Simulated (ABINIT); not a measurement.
## CaS (Oldhamite): G0W0 in ABINIT against the bands in the self-energy

Aim: move the bands in the self-energy of a G0W0 run on CaS (Oldhamite) over a wide range.

Method: LDA and many-body steps on it, plane waves, in ABINIT 10.8.3.

This is a report of a sequence of runs, with most program output left out.

The database entry behind the starting cell differs from later determinations by our own check (0.1 to 0.3 % short, probably kX units), so it need not match the best structure at ambient conditions.

### 1. The structure

The structure is cubic, space group Fm-3m (No. 225). The conventional cell has a = 5.686 Å, b = 5.686 Å, c = 5.686 Å, α = 90.00°, β = 90.00°, γ = 90.00°. Nearest to Ca lie 6 S at 2.84 Å. Nearest to S lie 6 Ca at 2.84 Å. Farther neighbours and most contacts between anions are not listed.

The cell and positions come from the Crystallography Open Database and are kept as given unless a step says otherwise.

### 2. Screening, 4×4×4 mesh, 112 bands, screening to 176.9 eV

This step: ABINIT 10.8.3; RPA screening on LDA, plane waves, norm-conserving pseudopotentials.

The RPA dielectric matrix is built and inverted for each q.

File run.abi:

```
acell 3*1.0 Angstrom
rprim 
  -0.000000000000 2.843000000000 2.843000000000
  2.843000000000 -0.000000000000 2.843000000000
  2.843000000000 2.843000000000 -0.000000000000
ntypat 2
znucl 20 16
natom 2
typat 1 2
xred 
  0.000000000000 0.000000000000 0.000000000000
  0.500000000000 0.500000000000 0.500000000000
pp_dirpath "pseudos"
pseudos "Ca.upf, S.upf"
ecut 30
ngkpt 4 4 4
nshiftk 1
shiftk 0 0 0
kptopt 1
chksymbreak 0
istwfk *1
occopt 1
irdwfk 1
optdriver 3
nband 112
ecuteps 6.5
inclvkb 2
awtr 1
symchi 1
indata_prefix "in"
outdata_prefix "out"
tmpdata_prefix "tmp"
```

Run with:

```
$ OMP_NUM_THREADS=1 mpirun -n 4 abinit run.abi > log
```

The job ended after 66 s (4 MPI ranks of Arm Neoverse N1, shared host; peak memory 0.69 GiB).

This step gave:

* ε∞ with local fields, on this mesh, along the program's q direction: 5.443
* the same without local fields: 6.344
* plasma frequency: 21.91 eV
* plane waves in the screening matrix: 259

Local fields lower ε∞ by 14 %. On a Γ-centred mesh this coarse the value itself is usually too large, while a short band sum pulls it down.

### 3. 16 bands

This step: G0W0 on LDA, plane waves, norm-conserving pseudopotentials.

Edit run.abi of step 2 so:

```diff
@@ -23,8 +23,17 @@
 irdwfk 1
-optdriver 3
-nband 112
+optdriver 4
+nband 16
+gwcalctyp 0
+ecutsigx 30
+symsigma 1
+nkptgw 2
+kptgw 
+  0.0000000000 0.0000000000 0.0000000000
+  0.5000000000 0.5000000000 0.0000000000
+bdgw 
+  6 12
+  7 10
 ecuteps 6.5
-inclvkb 2
-awtr 1
-symchi 1
+irdscr 1
+ppmodel 1
 indata_prefix "in"
```

The job ended after 6.5 s (4 MPI ranks; peak memory 0.53 GiB).

This step gave:

| Property | Result |
| --- | --- |
| G0W0 gap on the points computed | 3.71 eV |
| starting gap on the mesh | 2.141 eV |
| k of the valence top | 0, 0, 0 |
| k of the conduction bottom | 0.5, 0.5, 0 |
| Z at the valence top | 0.804 |
| Z at the conduction bottom | 0.833 |
| least direct G0W0 gap on the computed points | 4.726 eV |

### 4. 17 bands

Edit run.abi of step 3 so:

```diff
@@ -24,3 +24,3 @@
 optdriver 4
-nband 16
+nband 17
 gwcalctyp 0
```

It took 7.3 s on 4 MPI ranks; peak memory 0.53 GiB.

Numbers from this step:

```yaml
g0w0_gap_on_the_points_computed: 3.764 eV
starting_gap_on_the_mesh: 2.141 eV
k_of_the_valence_top: 0, 0, 0
k_of_the_conduction_bottom: 0.5, 0.5, 0
z_at_the_valence_top: 0.801
z_at_the_conduction_bottom: 0.831
least_direct_g0w0_gap_on_the_computed_points: 4.777 eV
```

### 5. 34 bands

The self-energy is evaluated for the states that the input lists, and the levels follow from it, in one-shot runs by the linearised quasiparticle equation.

Edit run.abi of step 4 so:

```diff
@@ -24,3 +24,3 @@
 optdriver 4
-nband 17
+nband 34
 gwcalctyp 0
```

Wall time 9.9 s (4 MPI ranks); peak memory 0.57 GiB; 39 s of CPU time.

Numbers from this step:

- G0W0 gap on the points computed: 4.119 eV
- starting gap on the mesh: 2.141 eV
- k of the valence top: 0, 0, 0
- k of the conduction bottom: 0.5, 0.5, 0
- least direct G0W0 gap on the computed points: 5.042 eV

The gap on the mesh goes from 2.14 eV to 4.12 eV, a correction of +1.98 eV.

### 6. 69 bands

Edit run.abi of step 5 so:

```diff
@@ -24,3 +24,3 @@
 optdriver 4
-nband 34
+nband 69
 gwcalctyp 0
```

It took 16 s on 4 MPI ranks; peak memory 0.66 GiB.

This step gave:

| Property | Result |
| --- | --- |
| G0W0 gap on the points computed | 4.204 eV |
| starting gap on the mesh | 2.141 eV |
| k of the valence top | 0, 0, 0 |
| k of the conduction bottom | 0.5, 0.5, 0 |
| least direct G0W0 gap on the computed points | 5.094 eV |

Against the run before, the gap moves by +0.085 eV.

### 7. 112 bands

Edit run.abi of step 6 so:

```diff
@@ -24,3 +24,3 @@
 optdriver 4
-nband 69
+nband 112
 gwcalctyp 0
```

It took 22 s on 4 MPI ranks; peak memory 0.78 GiB.

Numbers from this step:

- G0W0 gap on the points computed: 4.230 eV
- starting gap on the mesh: 2.141 eV
- k of the valence top: 0, 0, 0
- k of the conduction bottom: 0.5, 0.5, 0
- least direct G0W0 gap on the computed points: 5.108 eV

Against the run before, the gap moves by +0.026 eV.

### 8. Side by side

Times are wall times on 4 MPI ranks of Arm Neoverse N1, shared host, good to a factor of about two. A run's time includes the screening step that it read.

```csv
run,mesh,bands,screening cutoff (eV),DFT gap (eV),gap on the mesh (eV),direct (eV),ε∞ used,time
16 bands,4×4×4,16,176.9,2.141,3.710,4.726,5.44,72 s
17 bands,4×4×4,17,176.9,2.141,3.764,4.777,5.44,73 s
34 bands,4×4×4,34,176.9,2.141,4.119,5.042,5.44,76 s
69 bands,4×4×4,69,176.9,2.141,4.204,5.094,5.44,82 s
112 bands,4×4×4,112,176.9,2.141,4.230,5.108,5.44,88 s
```

### 9. Results

```
16 bands     : 3.710 eV
17 bands     : 3.764 eV
34 bands     : 4.119 eV
69 bands     : 4.204 eV
112 bands    : 4.230 eV
known limits : not at the basis limit; coarse k mesh
```

**Reading.** The setting moved: bands in the self-energy. From 16 bands to 112 bands the gap moves by +0.52 eV. The last step still moves it by +0.026 eV. Bands and screening cutoff are coupled, so a series along one setting does not show full convergence. Bands and cutoff are finite, so the gap is not at the basis limit. The miss can reach some tenths of an eV and take either sign; the mesh is an error of its own. In the G0W0 runs levels were corrected at 2 k points alone, so a gap called «on the mesh» is the least over those, and an edge elsewhere would be missed. The 4×4×4 mesh is coarse for this cell, which bears on the long-range parts of exchange and screening.

[Paths, hosts, dates, memory and timing lines, banners, echoed tables and standing remarks are left out of the program output.]

[Logs are printed without paths, hosts, clocks, repeated set-up lines and the standing remarks that a program may print on its own settings, such as how far it seeks lower states.]

[Runs of the session that timed out or met a known fault of the program may be left out.]

[Hosts, paths, dates, database ids (printed as entryN), source tags and the programs' standing remarks are cut or masked in the printed files.]

[G0W0 gaps are taken among the corrected bands and points alone; a level outside them can change the order at an edge.]

[Where the unnamed code stands beside ABINIT at settings called matched, ABINIT's density can come from a denser mesh and the files from another edition; pairs whose starting gaps differed by over 0.03 eV were left out, so agreement reads better than it is.]
